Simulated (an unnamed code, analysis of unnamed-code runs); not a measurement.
## LiNbF6 (R-3):V_Li, thermodynamic levels from a 64-atom cell

Wanted: the transition levels of a vacancy in LiNbF6 (R-3), from a cell of 64 host atoms with 1 Li taken out.

Method: place-levels on PBEsol runs: charge-transition levels and formation energies with image-charge correction and potential alignment at the atomic sites, in the unnamed code.

This is a report of a sequence of runs, with most program output left out.

## (1) The starting structure

The cell holds 63 atoms: 7 Li, 8 Nb and 48 F. Its edges and angles: a = 11.121 Å, b = 11.121 Å, c = 11.121 Å, α = 60.0°, β = 60.0°, γ = 60.0°. It derives from LiNbF6 (space group R-3). Nearest the centre at fractional (0.250, 0.250, 0.750): F10 at 2.03 Å, F11 at 2.03 Å, F14 at 2.03 Å, F12 at 2.03 Å, F13 at 2.03 Å, F15 at 2.03 Å, Nb57 at 3.93 Å, Nb17 at 3.93 Å.

Coordinates:

```xyz
63
Lattice="5.5583 3.2091 9.0824 -5.5583 3.2091 9.0824 0.0000 -6.4182 9.0824" Properties=species:S:1:pos:R:3 pbc="T T T"
Li    0.0000    0.0000    6.8118
Nb    0.0000    0.0000    0.0000
F    -1.4406   -0.8177    7.9843
F     0.0121    1.6565    7.9843
F     1.4285   -0.8388    7.9843
F     1.4406    0.8177    5.6393
F    -0.0121   -1.6565    5.6393
F    -1.4285    0.8388    5.6393
Nb    0.0000   -3.2091    4.5412
F    -1.4406   -4.0268   12.5255
F     0.0121   -1.5526   12.5255
F     1.4285   -4.0478   12.5255
F     1.4406   -2.3914   10.1805
F    -0.0121   -4.8656   10.1805
F    -1.4285   -2.3703   10.1805
Li   -2.7791    1.6045   11.3530
Nb   -2.7791    1.6045    4.5412
F    -4.2198    0.7868   12.5255
F    -2.7670    3.2610   12.5255
F    -1.3507    0.7658   12.5255
F    -1.3385    2.4223   10.1805
F    -2.7913   -0.0519   10.1805
F    -4.2076    2.4433   10.1805
Li   -2.7791   -1.6045   15.8942
Nb   -2.7791   -1.6045    9.0824
F    -4.2198   -2.4223   17.0667
F    -2.7670    0.0519   17.0667
F    -1.3507   -2.4433   17.0667
F    -1.3385   -0.7868   14.7217
F    -2.7913   -3.2610   14.7217
F    -4.2076   -0.7658   14.7217
Li    2.7791    1.6045   11.3530
Nb    2.7791    1.6045    4.5412
F     1.3385    0.7868   12.5255
F     2.7913    3.2610   12.5255
F     4.2076    0.7658   12.5255
F     4.2198    2.4223   10.1805
F     2.7670   -0.0519   10.1805
F     1.3507    2.4433   10.1805
Li    2.7791   -1.6045   15.8942
Nb    2.7791   -1.6045    9.0824
F     1.3385   -2.4223   17.0667
F     2.7913    0.0519   17.0667
F     4.2076   -2.4433   17.0667
F     4.2198   -0.7868   14.7217
F     2.7670   -3.2610   14.7217
F     1.3507   -0.7658   14.7217
Li    0.0000    3.2091   15.8942
Nb    0.0000    3.2091    9.0824
F    -1.4406    2.3914   17.0667
F     0.0121    4.8656   17.0667
F     1.4285    2.3703   17.0667
F     1.4406    4.0268   14.7217
F    -0.0121    1.5526   14.7217
F    -1.4285    4.0478   14.7217
Li    0.0000    0.0000   20.4355
Nb    0.0000    0.0000   13.6236
F    -1.4406   -0.8177   21.6080
F     0.0121    1.6565   21.6080
F     1.4285   -0.8388   21.6080
F     1.4406    0.8177   19.2629
F    -0.0121   -1.6565   19.2629
F    -1.4285    0.8388   19.2629
```

The host's dielectric constants go in as inputs: 2.11 for the electrons alone, 6.37 with the ions, from a response run on this crystal (DFPT, PBEsol) at that run's own cell.

The cell's shortest repeat is 11.1 Å.

## (2) The runs of each charge state

A transition level is the Fermi level at which two charge states cost the same, so each charge needs its own total energy, at its own relaxed structure.

Random displacements of about 0.05 Å break the site symmetry at the start, so that the relaxation can reach a distorted minimum if there is one. Forces are taken at the zone centre alone. The cell holds 1 electron more than the neutral one, with a uniform background that keeps it neutral on the whole.

The sampling was tested on the host first: at the k-points planned (1x1x1 Gamma-centred) its energy lies 0.002 eV an atom from the dense-mesh value, under the bound of 0.02 eV set for this test; that bounds the host's error, not the defect's.

One state's input; the others differ in charge, spin, start and seed, and in occupations where the table says so.

The input, qm1.relax_smeared/input.yaml:

```yaml
crystal:
  lattice:
    - [2.77914158, 1.60453816, 4.54121163]
    - [-2.77914158, 1.60453816, 4.54121163]
    - [0.0, -3.20907626, 4.54121165]
  atoms:
    - { symbol: Li, position: [0.5, 0.5, 0.5] }
    - { symbol: Nb, position: [0.0, 0.0, 0.0] }
    - { symbol: F, position: [0.2419393, 0.76031231, 0.7559414] }
    - { symbol: F, position: [0.76031231, 0.7559414, 0.2419393] }
    - { symbol: F, position: [0.7559414, 0.2419393, 0.76031231] }
    - { symbol: F, position: [0.7580607, 0.23968769, 0.2440586] }
    - { symbol: F, position: [0.23968769, 0.2440586, 0.7580607] }
    - { symbol: F, position: [0.2440586, 0.7580607, 0.23968769] }
  supercell: [2, 2, 2]
  defects: [{ vacancy: 8 }]
total_charge: -1
basis:
  ecutwfc: 420
  xc_grid: 2
hamiltonian:
  xc: pbesol
kpoints:
  mp_grid: { grid: [1, 1, 1] }
scf:
  occupations: { method: fermi_dirac, width: 0.01 }
  max_iter: 60
output:
  forces: true
  charged_corrections: { epsilon: 2.11, static_epsilon: 6.37 }
relax:
  f_tol: 0.01
  max_steps: 80
  random_displacement: { amplitude: 0.05, seed: 838 }
checkpoint:
  write: "../qm1.relax_smeared.run"
  compress: false
  write_wavefunctions: true
  write_every: 100000
```

Launch:

```bash
> dft run input.yaml --threads 4 --pin off --max-ram 7536MiB --backend cpu --events-out ev --progress --plain --runs-dir out
```

The run of this state that the levels use, under PBEsol:

The input, qm1.point/input.yaml:

```yaml
crystal:
  checkpoint: "../qm1.relax_smeared.run"
  host: checkpoint
total_charge: -1
basis:
  ecutwfc: 420
  xc_grid: 2
hamiltonian:
  xc: pbesol
kpoints:
  mp_grid: { grid: [1, 1, 1] }
scf:
  occupations: { method: fermi_dirac, width: 0.01 }
  max_iter: 60
output:
  forces: true
  eigenvalues: true
  charged_corrections:
    epsilon: 2.11
    static_epsilon: 6.37
    defect_position: [0.25, 0.25, 0.75]
  eigenstates: { localisation: true }
  populations: true
  band_densities: [{ bands: [v1, v1] }, { bands: [c1, c1] }]
  write_density: true
  write_potential: true
  volumetric_format: npy
checkpoint:
  read: "../qm1.relax_smeared.run"
  write: "../qm1.point.run"
  compress: false
  write_wavefunctions: false
  write_every: 100000
```

Relaxations under PBEsol at the zone centre alone; times on 4 threads of Arm Neoverse V2, shared host:

```
charge  moment (μB)  occupations    outcome  steps  largest displacement against the far atoms (Å)     time
    −1            0  fermi-dirac  converged     18                                            0.40     83 s
     0            1  fermi-dirac  converged      6                                            0.06  1.7 min
```

Single points under PBEsol at the zone centre alone; times on 4 threads of Arm Neoverse V2, shared host:

```
charge  moment (μB)  occupations    outcome   time
    −1            0  fermi-dirac  converged  5.4 s
     0            1  fermi-dirac  converged   19 s
```

Distances (Å) from the ideal centre to the nearest atoms after relaxation with PBEsol:

```
charge  moment (μB)      1.      2.      3.      4.      5.      6.
    −1            0  F 2.13  F 2.14  F 2.15  F 2.15  F 2.15  F 2.16
     0            1  F 2.06  F 2.07  F 2.07  F 2.07  F 2.07  F 2.07
```

## (3) place-levels, PBEsol

A charged cell interacts with its images and the background, and its potential has another zero than the host's. place-levels removes the first by a point-charge model, screened by the static dielectric constant since the ions have relaxed around the charge, and the second by comparing potentials at atoms far from the defect.

The host is a run of the defect-free crystal in the same cutoffs, grids and k-points, so that basis and sampling errors cancel in part in the differences. Its band edges come from a run of the primitive cell that searches the zone for them. Chemical potentials are energies per atom of Li (bcc), run with the same functional and cutoff.

The input, levels.point.yaml:

```yaml
host:
  run: host.point.run
  levels_from: { run: edges.point.run }
states: [qm1.point.run, q0_M1.point.run]
geometry_from:
  qm1.point.run: qm1.relax_smeared.run
  q0_M1.point.run: q0_M1.relax_smeared.run
  host.point.run: host.relax.run
chemical_potentials:
  Li:
    energy: -202.99658
    dataset: "<sha256 of the dataset>"
epsilon: 2.11
static_epsilon: 6.37
vertical:
  - { from: qm1.point.run, to: qm1.point_neutral.run }
```

Launch:

```bash
> dft place-levels levels.point.yaml -- --threads 4 --pin off --max-ram 7536MiB
```

Elapsed: 0.18 s, on 4 threads of Arm Neoverse V2, shared host.

Levels between the charges placed, in eV above the valence top:

```
        gap (eV)  (0/−1)
PBEsol      5.46    0.42
```

Corrections by state:

```
charge  moment (μB)  image terms and alignment (eV)  band filling (eV)  ε used  over the lowest of its charge, as the program ranks them, band filling apart (eV)
     0          1.0                           0.000                  -       -                                                                              0.000
    −1          0.0                           0.437                  -    6.37                                                                              0.000
```

The charged structures listed were also run neutral, and place-levels reads from each pair, by the potential or the spins, how wide the charge is by which they differ; that can be the carrier of either run.

```
charge  rms radius (Å)  spread where it is widest against the cell (Å)  wide from (Å)  reading
    −1             6.8                                            3.93           1.57     wide
```

The neutral runs of these pairs need not share the spin of the lowest neutral state, and very wide values only mean spread over the cell.

From the program's caveats on the states, each cut to its opening words:

- charge 0 (1 μB), −1: its only k-point is the zone centre, where a defect's energies can be off by tenths of an eV or more
- charge 0 (1 μB): its alignment with the host at atomic sites is doubtful: the mean over the far sites moves by +0.0539 eV from their farther parts to their nearer, more than [...]
- charge 0 (1 μB): flagged: stability check not made
- charge −1: it parts from the run at its places by a charge that spreads by about 3.9 Å along one vector (1.6 Å or more is wide), by its potential at epsilon 2.11, taken [...]
- charge −1: its alignment with the host at atomic sites is doubtful: the mean over the far sites moves by +0.6008 eV from their farther parts to their nearer, more than [...]

Chemical potentials of the elements' reference phases, run alike. Formation energies (elemental references), with the Fermi level at the valence top and at the conduction bottom (gap 5.46 eV):

```
charge  at valence top (eV)  at conduction bottom (eV)  correction included (eV)
     0                 7.81                       7.81                      0.00
    −1                 8.23                       2.78                      0.44
```

Fermi level (eV), lowest formation energy (eV) and a bar from the least value:
```
     0.00       7.81 ##############################
     0.50       7.74 ##############################
     0.99       7.24 ###########################
     1.49       6.75 ########################
     1.98       6.25 #####################
     2.48       5.75 ##################
     2.98       5.25 ###############
     3.47       4.76 ############
     3.97       4.26 #########
     4.47       3.77 ######
     4.96       3.27 ###
     5.46       2.78
```

## (4) A changed set-up

A choice is tested by changing it alone.

levels.try0.yaml is levels.point.yaml with these lines changed:

```diff
-epsilon: 2.11
-static_epsilon: 6.37
+epsilon: 2.81
+static_epsilon: 8.47
```

Launch:

```bash
> dft place-levels levels.try0.yaml -- --threads 4 --pin off --max-ram 7536MiB
```

Wall time 0.19 s (4 threads of Arm Neoverse V2, shared host).

The change: dielectric constants a third too high.

Levels in eV above the valence top; the changed ones are not the defect's:

```
           gap (eV)  (0/−1)
  changed      5.46    0.36
as set up      5.46    0.42
```

The largest shift is 0.06 eV.

## (5) Another choice

In this try the input is made faulty on purpose, to show what that does.

Another version of the file is tried.

levels.try1.yaml is levels.point.yaml with these lines changed:

```diff
-  Li:
-    energy: -202.99658
-    dataset: "<sha256 of the dataset>"
+  Li: -202.99658
```

Launch:

```bash
> dft place-levels levels.try1.yaml -- --threads 4 --pin off --max-ram 7536MiB
```

Wall time 0.01 s (4 threads of Arm Neoverse V2, shared host).

The change: chemical potentials as bare numbers.

The command refused this file.

## (6) Outcome

```
gap of the host                                                             : 5.46 eV (PBEsol)
level (0/minus 1)                                                           : 0.42 eV above the valence top
lowest of the charges placed, just above the valence top (0.02 eV)          : 0
lowest of the charges placed, just below the conduction bottom (0.02 eV)    : −1
lowest formation energy at mid-gap of the charges run, elemental references : 5.50 eV
```

**Reading.** Of the charges placed (−1 and 0), the lowest changes at 0.42 eV (0/−1) above the valence top, in a gap of 5.46 eV. (0/−1) lies nearer to a band edge than the share of the finite-size correction in it (0.44 eV), and that correction holds for a localised charge alone. Charges above 0 and below −1 were not placed, so these runs say nothing of levels that involve them. States placed: 0 at 1 μB; −1 at 0 μB. Other spin states or structures, where not listed, weren't placed. The program doubts the alignment of potentials for at least one state, a sign that the cell is small. Limits: sampling at the zone centre alone can move energies of charged and open-shell states by tenths of an eV or more in cells of this size; PBEsol makes the gap too small and tends to spread out bound carriers; where a gas molecule sets a chemical potential or the host's formation energy, its binding is uncorrected.

[Logs are printed without paths, hosts, clocks, repeated set-up lines and the standing remarks that a program may print on its own settings, such as how far it seeks lower states.]

[Hosts, paths, dates, database ids (printed as entryN), source tags and the programs' standing remarks are cut or masked in the printed files.]

[Where a table of states has a column of steps, it counts the stored structures, which are thinned; the runs took as many ionic steps or more.]

[A defect's name tells the site on which it was built; relaxed atoms can leave that site.]

[For some hosts the program warned that the k-mesh of the response run may be too coarse for force constants and the static dielectric constant; such warnings are not shown here.]
